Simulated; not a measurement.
# Ca_Al in AlN (P6_3mc), charge +1, part 2 of 2

Wanted: the geometry of Ca_Al at charge +1 in AlN (P6_3mc), and the states that it brings. We take a cell of 72 host atoms with 1 Al taken out and 1 Ca put in.

Plane-wave PAW DFT, r2SCAN and HSE06; relaxation and single points of a defect supercell at fixed charge in a uniform background.

So far: The starting structure; Relaxation, r2SCAN.

## 3. Relaxation, HSE06

Level of this step: plane-wave PAW DFT, HSE06; relaxation of all atoms of a supercell at fixed charge in a uniform background; PAW set soft_1.

A change of functional changes the forces, most of all where a carrier localises, so the structure is relaxed again under HSE06.

qp1.hrelax/input.yaml

```yaml
crystal:
  checkpoint: "../qp1.relax_smeared.run"
  host: checkpoint
total_charge: 1
basis:
  ecutwfc: 420
  xc_grid: 2
hamiltonian:
  xc: hse06
  pseudopotentials: { kind: paw, paw: { folder: soft_1 } }
kpoints:
  mp_grid: { grid: [1, 1, 1], shift: [0.25, 0.25, 0.25] }
scf:
  occupations: { method: fermi_dirac, width: 0.01 }
  max_iter: 100
output:
  forces: true
  charged_corrections:
    epsilon: [4.49, 4.49, 4.72]
    static_epsilon: [8.15, 8.15, 9.65]
    defect_position: [0.444444, 0.555556, 0.499602]
relax:
  f_tol: 0.03
  max_steps: 40
  escape_saddle: false
checkpoint:
  write: "../qp1.hrelax.run"
  compress: false
  write_wavefunctions: true
  write_every: 100000
```

The run is started by

```
$ dft run input.yaml --threads 8 --pin off --max-ram 18841MiB --backend cpu --events-out ev --progress --plain --runs-dir out
```

Numbers of over 12 decimals in the logs are rounded to 6 here.

What it wrote:

```text
[...]
Warning: kpoints.mp_grid.shift: disabling space-group detection — at a shift other than 0 and half a step a hybrid functional's run that is held to the crystal's symmetry can end above its lowest state, and by default nothing tells of it, so the full k-mesh [...]
crystal.checkpoint: the structure is that of <dir>, a `relax` run, at its step 12: its result, under r2scan at a charge of 1 e; 72 atoms read, 0 with a starting moment; this deck's functional is hse06; no density is read with it (checkpoint.read); [...]
exact exchange: scf.exx.singularity resolves to wigner_seitz, which cuts the screened interaction at the faces of the exchange supercell's Wigner-Seitz cell, so that each pair interacts once, at the shortest of its separations (the periodic images that this [...]
[...]
Crystal: 72 atoms, lattice volume = 748.907 Å³
Basis set: ecut = 420 eV, 14685 PW (Γ), exchange–correlation on 128×128×144 points (8 copies of the dense FFT grid, shifted against one another)
Bands: 219, of which v1, the nominal top of the filled ones, is band 147 counted from 1 (146 counted from 0)
Symmetry: 1 space group operations
k-points: 1
[...]
SCF iter   1: F=—  HF=-34611.979034 eV  |F-HF|=—  |Δ(HF+E_count)|=         —  Δρ=1.39e-1  dr2=1.89e2  ethr=1.00e-1  ⟨swp⟩=6.0  Hψ=845  notcnv=0
[...]
SCF iter  21: F=-34555.917785 eV  HF=-34555.917785 eV  |F-HF|=3.20e-10  |Δ(HF+E_count)|=  5.82e-11  Δρ=1.60e-7  dr2=3.56e-10  ethr=2.48e-12 (applied; sched 1.00e-12)  ⟨swp⟩=2.0  Hψ=367  notcnv=0
SCF 1 converged in 21 iterations: F = -34555.917785 eV  dr2 = 3.56e-10
[...]
Exchange kernel: α = 0.2500, screened, ω = 0.2079 Å⁻¹, Wigner–Seitz truncation, v(0) = 858.6100 eV·Å³, q-mesh 1×1×1, nearest image of the exchange supercell L = 9.32 Å, pair-density grid 45×45×48, without the augmentation charges, whose exchange is taken in [...]
Frozen-core exchange: fock
[...]
SCF iter  17: F=-34571.880587 eV  HF=-34571.880589 eV  |F-HF|=1.67e-6  |Δ(HF+E_count)|=   3.03e-8  Δρ=1.50e-6  dr2=1.65e-8  ethr=1.73e-10  ⟨swp⟩=2.0  Hψ=367  notcnv=0
SCF 2 converged in 17 iterations: F = -34571.880587 eV  dr2 = 1.65e-8
  Residual-converged pass: ⟨swp⟩=3.0  Hψ=370  notcnv=0  max |occ|·‖R‖ = 5.5e-6 eV (tolerance 6.7e-6 eV)  dr2=1.61e-8  dr2_onsite=7.40e-10  max |Δocc| = 3.2e-13
hybrid outer 1: dexx = +1.122e-1 eV, tail = 3.29e-2 eV
SCF iter   1: F=—  HF=-34572.004326 eV  |F-HF|=—  |Δ(HF+E_count)|=         —  Δρ=9.71e-4  dr2=1.04e-2  ethr=5.60e-5  ⟨swp⟩=5.0  Hψ=520  notcnv=0
[...]
SCF iter  11: F=-34572.005444 eV  HF=-34572.005451 eV  |F-HF|=7.35e-6  |Δ(HF+E_count)|=   3.82e-5  Δρ=2.85e-5  dr2=4.93e-5  ethr=3.60e-9  ⟨swp⟩=4.0  Hψ=454  notcnv=0
SCF 3 stopped early in 11 iterations: F = -34572.005444 eV  dr2 = 4.93e-5
[...]
hybrid outer 2: dexx = +2.578e-3 eV, tail = 3.43e-4 eV, Δε = 8.21e-2 eV (about 5.64e-3 eV left of the loop's levels), ΔF = 1.26e-1 eV/Å (tail 3.60e-2)
SCF iter   1: F=—  HF=-34572.001537 eV  |F-HF|=—  |Δ(HF+E_count)|=         —  Δρ=1.63e-4  dr2=6.29e-4  ethr=1.69e-7  ⟨swp⟩=7.0  Hψ=604  notcnv=0
[...]
SCF iter  17: F=-34572.005502 eV  HF=-34572.005502 eV  |F-HF|=2.07e-8  |Δ(HF+E_count)|=   6.42e-8  Δρ=1.47e-6  dr2=3.61e-8  ethr=3.49e-11  ⟨swp⟩=4.0  Hψ=378  notcnv=0  defer=1
SCF 4 converged in 17 iterations: F = -34572.005502 eV  dr2 = 3.61e-8
[...]
SCF iter   1: F=—  HF=-34572.005502 eV  |F-HF|=—  |Δ(HF+E_count)|=         —  Δρ=4.01e-6  dr2=2.41e-7  ethr=2.36e-10  ⟨swp⟩=11.0  Hψ=677  notcnv=0
[...]
SCF iter   3: F=-34572.005502 eV  HF=-34572.005502 eV  |F-HF|=1.51e-9  |Δ(HF+E_count)|=   1.78e-7  Δρ=7.92e-7  dr2=3.89e-9  ethr=6.62e-11  ⟨swp⟩=4.0  Hψ=425  notcnv=0
SCF 5 converged in 3 iterations: F = -34572.005502 eV  dr2 = 3.89e-9
[...]
WARN: the filled states extend beyond the cell (their overlap across the Brillouin zone is 0.139, against 0 in a metal and nearly 1 for localised states). With one k-point a hybrid's gap, moments and forces can then be wrong. [...]
relax step   1: F+E_penalty+E_count = -34572.00550169 eV  Δ(F+E_penalty+E_count) = +0.000e0 eV  max|allowed force component| = 2.700e-1 eV/Å  Δτ_max = 0.0000 Å  (69 SCF iters, accepted)
[...]
relax step   2: F+E_penalty+E_count = -34572.02859702 eV  Δ(F+E_penalty+E_count) = -2.310e-2 eV  max|allowed force component| = 2.333e-1 eV/Å  Δτ_max = 0.0281 Å  (25 SCF iters, dr2 threshold 4.56e-6 eV, accepted)
relax step   3: F+E_penalty+E_count = -34572.01657342 eV  Δ(F+E_penalty+E_count) = +1.202e-2 eV  max|allowed force component| = 4.722e-1 eV/Å  Δτ_max = 0.0620 Å  (20 SCF iters, dr2 threshold 3.40e-6 eV, rejected (line search))
relax step   4: F+E_penalty+E_count = -34572.04844515 eV  Δ(F+E_penalty+E_count) = -1.985e-2 eV  max|allowed force component| = 5.502e-2 eV/Å  Δτ_max = 0.0287 Å  (21 SCF iters, accepted)
relax step   5: F+E_penalty+E_count = -34572.04987873 eV  Δ(F+E_penalty+E_count) = -1.434e-3 eV  max|allowed force component| = 5.339e-2 eV/Å  Δτ_max = 0.0139 Å  (20 SCF iters, accepted)
[...]
relax step   6: F+E_penalty+E_count = -34572.05044699 eV  Δ(F+E_penalty+E_count) = -5.683e-4 eV  max|allowed force component| = 2.052e-2 eV/Å  Δτ_max = 0.0037 Å  (18 SCF iters, accepted)
hybrid SCF converged: 2 outer / 18 inner (+0 warm-up), last move |dexx| = 2.12e-8 eV, tail = 2.40e-8 eV
Stability not checked: this state was not tested for a lower state beside it, because the functional holds exact exchange (a hybrid, or Hartree-Fock), whose exchange loop this test does not read (fock_operator; see scf.lower_state_search)
Free energy (F): -34572.050447 eV
[...]
Internal energy: -34572.050447 eV  (E = F + TS)
E sigma→0 (E₀):  -34572.050447 eV
Fermi energy:    6.689532 eV
[...]
--- Forces (eV/Å), atoms counted from 1 ---
  atom   1  Al    -0.00028008     0.00139900     0.00365357
  atom   2  Al    -0.01477413     0.00622402    -0.01705793
  [... 7 atoms left out ...]
  atom  10  Al     0.01086916    -0.00270464    -0.00725789
  atom  11  N      0.00310885     0.00349770    -0.00047290
  [... 1 atom left out ...]
  atom  13  Al    -0.01157953    -0.00695104    -0.00297044
  [... 20 atoms left out ...]
  atom  34  Ca    -0.00248253     0.00098311    -0.00478031
  atom  35  N      0.01271053    -0.00484833    -0.00402968
  atom  36  N      0.00232201    -0.00261229    -0.01480253
  atom  37  Al     0.01198768    -0.00724504    -0.00373239
  [... 2 atoms left out ...]
  atom  40  N     -0.00096068     0.00072348     0.01350293
  [... 2 atoms left out ...]
  atom  43  N     -0.00059594    -0.00712351     0.00087204
  [... 1 atom left out ...]
  atom  45  Al     0.00035192     0.01309885    -0.00551293
  [... 27 atoms left out ...]
  max |Σ_I F_I| component: 2.13e-4 eV/Å
[...]
--- Band table (eV) ---
[...]
guard bands above this table: 20 of the run's 219 bands. The solve was not asked for them (output.publish_guard_bands: true or output.eigenvalues: true publishes all)
--- Relaxed structure (6 steps of the walk, 5 accepted, 0 SCFs on fresh bases) ---
  F+E_penalty+E_count = -34572.05044699 eV   max|allowed force component| = 2.052e-2 eV/Å
  atoms:
    - { symbol: Al, position: [0.222563, 0.111260, 0.248751] }
    - { symbol: Al, position: [0.106425, 0.218089, 0.503123] }
    [... 7 atoms left out ...]
    - { symbol: Al, position: [0.109415, 0.559508, 0.504000] }
    - { symbol: N, position: [0.184996, 0.428571, 0.430838] }
    [... 1 atom left out ...]
    - { symbol: Al, position: [0.224685, 0.445840, 0.754610] }
    [... 20 atoms left out ...]
    - { symbol: Ca, position: [0.449763, 0.551672, 0.480036] }
    - { symbol: N, position: [0.581441, 0.418809, 0.429519] }
    - { symbol: N, position: [0.446393, 0.554694, 0.201629] }
    - { symbol: Al, position: [0.555675, 0.445192, 0.755942] }
    [... 2 atoms left out ...]
    - { symbol: N, position: [0.445812, 0.555261, 0.706439] }
    [... 2 atoms left out ...]
    - { symbol: N, position: [0.572528, 0.816593, 0.430798] }
    [... 1 atom left out ...]
    - { symbol: Al, position: [0.555106, 0.776314, 0.754685] }
    [... 27 atoms left out ...]
```

Elapsed: 11 min, on 8 threads of Arm Neoverse V1, shared host; peak memory 2.3 GiB; 88 min of CPU time.

Step by step:

```tsv
step	energy less that of the first step (eV)	largest force component (eV/Å)
1	0.0000	0.2700
2	-0.0231	0.2333
3	-0.0111	0.4722
4	-0.0429	0.0550
5	-0.0444	0.0534
6	-0.0449	0.0205
```

Relaxation step 3 was tried and not accepted.

The atoms that moved most (Å):

```tsv
atom	dx	dy	dz	length
N40	0.003	-0.001	-0.061	0.061
Ca34	0.019	-0.008	-0.054	0.058
N35	0.042	-0.026	-0.002	0.049
Al33	0.012	-0.009	-0.026	0.030
Al26	-0.005	-0.018	0.020	0.028
Al58	0.013	0.012	0.020	0.027
Al13	0.021	0.013	-0.005	0.025
Al45	-0.001	-0.024	-0.005	0.024
```

The largest force component ends at 0.0205 eV/Å, within the tolerance of 0.03 eV/Å. The energy fell by 0.04 eV.

Neighbours of Ca34 at the end:

```tsv
atom	distance (Å)
N35	2.194
N11	2.194
N43	2.196
N40	2.255
N36	2.772
Al33	3.014
Al41	3.033
Al9	3.033
```

## 4. Single point

This run also reports how far each state near the gap is spread.

qp1.hyb/input.yaml

```yaml
crystal:
  checkpoint: "../qp1.hrelax.run"
  host: checkpoint
total_charge: 1
basis:
  ecutwfc: 420
  xc_grid: 2
hamiltonian:
  xc: hse06
  pseudopotentials: { kind: paw, paw: { folder: soft_1 } }
kpoints:
  mp_grid: { grid: [1, 1, 1], shift: [0.25, 0.25, 0.25] }
scf:
  occupations: { method: fermi_dirac, width: 0.01 }
  max_iter: 100
output:
  forces: true
  charged_corrections:
    epsilon: [4.49, 4.49, 4.72]
    static_epsilon: [8.15, 8.15, 9.65]
    defect_position: [0.444444, 0.555556, 0.499602]
  eigenvalues: true
  eigenstates: { localisation: true }
  populations: true
checkpoint:
  read: "../qp1.hrelax.run"
  write: "../qp1.hyb.run"
  compress: false
  write_wavefunctions: false
  write_every: 100000
```

What it wrote:

```text
[...]
Crystal: 72 atoms, lattice volume = 748.907 Å³
Basis set: ecut = 420 eV, 14685 PW (Γ), exchange–correlation on 128×128×144 points (8 copies of the dense FFT grid, shifted against one another)
Bands: 219, of which v1, the nominal top of the filled ones, is band 147 counted from 1 (146 counted from 0)
Symmetry: 1 space group operations
k-points: 1
[...]
Stability of the state it starts from, as read at its close in the unpolarized treatment: not read, because the functional holds exact exchange (a hybrid, or Hartree-Fock), whose exchange loop this test does not read (fock_operator)
[...]
Frozen-core exchange: fock
[...]
SCF iter   3: F=-34572.050447 eV  HF=-34572.050447 eV  |F-HF|=2.20e-9  |Δ(HF+E_count)|=   6.55e-8  Δρ=8.19e-7  dr2=8.13e-9  ethr=2.78e-12 (applied; sched 1.11e-12)  ⟨swp⟩=2.0  Hψ=801  notcnv=0
SCF 1 converged in 3 iterations: F = -34572.050447 eV  dr2 = 8.13e-9
[...]
atom  37  Al     0.01197781    -0.00723902    -0.00373192
  [... 2 atoms left out ...]
  atom  40  N     -0.00093882     0.00070068     0.01366910
  [... 2 atoms left out ...]
  atom  43  N     -0.00060220    -0.00723944     0.00090152
  [... 1 atom left out ...]
  atom  45  Al     0.00035494     0.01308832    -0.00550577
  [... 27 atoms left out ...]
  max |Σ_I F_I| component: 1.12e-4 eV/Å
[...]
F Makov-Payne    = n/a  (the rows are of the electrons' constant alone; dft place-levels tells what screens the charge)
[...]
--- Band table (eV) ---
[...]
--- Löwdin populations: 72 sites ---
  site symbol       q [e]
     0     Al      1.8704
     1     Al      1.9030
  [... 7 atoms left out ...]
     9     Al      1.9058
    10      N      6.0104
  [... 1 atom left out ...]
    12     Al      1.9066
  [... 20 atoms left out ...]
    33     Ca      8.1626
    34      N      5.9029
    35      N      6.0222
    36     Al      1.9101
  [... 2 atoms left out ...]
    39      N      6.1548
  [... 2 atoms left out ...]
    42      N      6.0052
  [... 1 atom left out ...]
    44     Al      1.9067
  [... 27 atoms left out ...]
  spilling = 0.008759 (of n_electrons = 294.000000)
[key lines of the parts left out:]
Free energy (F): -34572.050447 eV
Fermi energy:    6.689527 eV
```

Run time: 77 s. Hardware: 8 threads; peak memory 2.1 GiB.

From eigenstates.tsv, first k-point; energies on the run's zero. The participation number counts the atoms that a state is spread over, of 72; bands count from 0.

```tsv
spin	band	energy (eV)	occupation	participation	largest share on	share
both	141	5.876	2.00	39.2	N40	0.05
both	142	5.944	2.00	39.8	N31	0.05
both	143	5.994	2.00	40.6	N23	0.04
both	144	6.096	2.00	41.4	N68	0.04
both	145	6.221	2.00	11.6	N11	0.19
both	146	6.458	2.00	6.8	N40	0.35
both	147	6.920	0.00	7.7	N35	0.25
both	148	12.785	0.00	22.6	Ca34	0.16
both	149	12.952	0.00	41.7	Ca34	0.08
both	150	13.099	0.00	33.0	Ca34	0.12
both	151	13.172	0.00	50.3	Ca34	0.08
```

Under HSE06 at one point at (¼, ¼, ¼), the highest filled state is spread over 7 of 72 atoms, and the lowest empty one, 0.46 eV above it, is spread over 8 of 72 atoms.

Löwdin populations of the atoms near the centre, and their excess over far atoms of the same element, which can also hold differences between inequivalent host sites (the log counts sites from 0):

```tsv
atom	distance from the centre (Å)	electrons	excess
Ca34	0.21	8.163	-
N40	2.06	6.155	0.119
N11	2.20	6.010	-0.026
N43	2.22	6.005	-0.031
N35	2.32	5.903	-0.133
N36	2.97	6.022	-0.014
Al13	3.10	1.907	0.034
Al45	3.10	1.907	0.034
```

## 5. Summary of results

```yaml
charge: +1
total_moment: none, the run has no spin polarisation
energy_over_the_lowest_state_of_this_charge_uncorrected: 0.78 eV
energy_gained_in_the_first_finished_relaxation_of_this_state_as_set_up: 6.04 eV, from the randomly displaced start
largest_displacement_from_the_ideal_sites_hse06: 0.42 Å, counted against the far atoms
neighbours_of_ca34_hse06: N 2.19, N 2.19, N 2.20, N 2.25, N 2.77, Al 3.01, Al 3.03, Al 3.03 Å
move_of_ca34_off_its_site: 0.21 Å
highest_filled_state_at_the_first_k_point: spread over 7 of 72 atoms
lowest_empty_state_at_the_first_k_point: 0.46 eV above it, spread over 8 of 72 atoms
```

What this shows: At charge +1 the cell relaxes by 6.04 eV from its start (a figure that depends in part on that start) in its first finished relaxation; after the last one (HSE06) atoms stand up to 0.42 Å from the ideal sites; at the first k-point the highest filled state is spread over 7 of 72 atoms and the lowest empty one lies 0.46 eV above it. Another run of this charge, with another spin or start, lies 0.78 eV lower under HSE06 at one point at (¼, ¼, ¼), so this is not the ground state. The energy fell by 6.040 eV from the randomly displaced start; against the sites as typed, N35 ends farthest off, by 0.38 Å, once the mean shift is taken out. Under HSE06, from the first step to the last the energy fell by 0.045 eV, and the largest move was 0.06 Å (N40). Fixed occupations did not converge here, and a width of 0.01 eV did. What this leaves open: one k-point off the zone centre stands for the whole zone.

[Logs are printed without paths, hosts, clocks, repeated set-up lines and the standing remarks that a program may print on its own settings, such as how far it seeks lower states.]

[Hosts, paths, dates, database ids (printed as entryN), source tags and the programs' standing remarks are cut or masked in the printed files.]

[A defect's name tells the site on which it was built; relaxed atoms can leave that site.]

[For some hosts the program warned that the k-mesh of the response run may be too coarse for force constants and the static dielectric constant; such warnings are not shown here.]
